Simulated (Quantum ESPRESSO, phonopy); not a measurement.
# GaP: free energy at 0 K against volume, fitted and tested on a withheld row

System: GaP, 1 Ga and 1 P in the cell, space group F-43m. From the study “GaP (F-43m): phonons against volume”.

Method: DFT PBE+D3(BJ), scalar-relativistic, plane waves, GBRV ultrasoft pseudopotentials (Quantum ESPRESSO 7.5). Settings shared by all rows: cutoff 45 Ry. The q-mesh is coarse, and the expansion can converge slowly with it. The printed pressures lie 0.46 GPa below −dE/dV of the same runs on average, in a series that spans 6.5 GPa: energy and stress disagree, as they do when the basis is incomplete, so the pressures are not converged.

Computed values, one withheld:

```
volume (Å³/atom)  free energy at 0 K (meV/atom)
          19.482                           8.62
          19.783                           3.19
          20.084                           0.38
          20.386                              ?
          20.687                           1.81
          21.089                           7.52
```

Choose a law, fit it, and give the withheld free energy at 0 K (volume = 20.386 Å³/atom).

**Law.** Energy against volume follows the Birch–Murnaghan form, which is a polynomial in the Eulerian strain: second order (which fixes B′ at 4), a parabola in t = (V/20.386)^(−2/3) − 1. In symbols, E = c0 + c1 t + c2 t², with free energy at 0 K in meV/atom.

**Fit.** Least squares on 5 rows gives c0 = -0.030059, c1 = -76.6815 and c2 = 11676.7.

```
volume (Å³/atom)           t  computed    fit  computed − fit
          19.482      0.0307      8.62  8.621          -0.001
          19.783    0.020219      3.19  3.193          -0.003
          20.084   0.0099996      0.38  0.371           0.009
          20.687  -0.0097238      1.81  1.820          -0.010
          21.089   -0.022349      7.52  7.516           0.004
```

The slope vanishes at t = 0.003284, so the minimum lies at V = 20.386 × (1 + t)^(−3/2) = 20.29 Å³/atom. There B = V d²E/dV² = (4/9)(1 + t)² (d²E/dt²) / V = 82.5 GPa.

**Prediction.** At volume = 20.386 Å³/atom, t = 0, so the law predicts -0.030 meV/atom. The computed value is 0.01 meV/atom, 0.040 above the prediction. The row lies between fitted rows, so this is an interpolation. The miss is 6.2 times the rms residual of the fit, 0.006.

So the prediction fails: the law follows the fitted rows but not this one.

Wall times in the study that this comes from, which may hold more runs than are used here (PBE+D3(BJ), GaP, cutoff 45 Ry), on shared hosts:

| program | run | atoms | k-mesh | supercell | hardware | runs | wall time |
| --- | --- | --- | --- | --- | --- | --- | --- |
| Quantum ESPRESSO's pw.x | SCF | 2 | 6×6×6 | – | 8 MPI ranks of Arm Neoverse V2 | 1 | 2 s |
| Quantum ESPRESSO's pw.x | cell relaxation | 2 | 8×8×8 | – | 8 MPI ranks of Arm Neoverse V2 | 1 | 9.7 s |
| Quantum ESPRESSO's pw.x | SCF | 2 | 8×8×8 | – | 8 MPI ranks of Arm Neoverse V2 | 6 | 3.2 to 3.3 s each |
| Quantum ESPRESSO's d3hess.x | Hessian of the dispersion term | 2 | 8×8×8 | – | 1 thread of Arm Neoverse V2 | 4 | 1.6 to 1.7 s each |
| Quantum ESPRESSO's ph.x | phonons by linear response | 2 | 8×8×8 | – | 8 MPI ranks of Arm Neoverse V2 | 6 | 47 to 52 s each |
| Quantum ESPRESSO's pw.x | SCF | 16 in the unit cell | 3×3×3 | 2×2×2 | 4 MPI ranks of Arm Neoverse V2 | 7 | 2.6 to 2.8 min each |

Each time is that of one step. Some steps read the files of earlier runs, which need not all be listed here.

[Logs are printed without paths, hosts, clocks, repeated set-up lines and the standing remarks that a program may print on its own settings, such as how far it seeks lower states.]

[Hosts, paths, dates, database ids (printed as entryN), source tags and the programs' standing remarks are cut or masked in the printed files.]

[A step with changed settings may run another functional than the one named; its input shows which.]
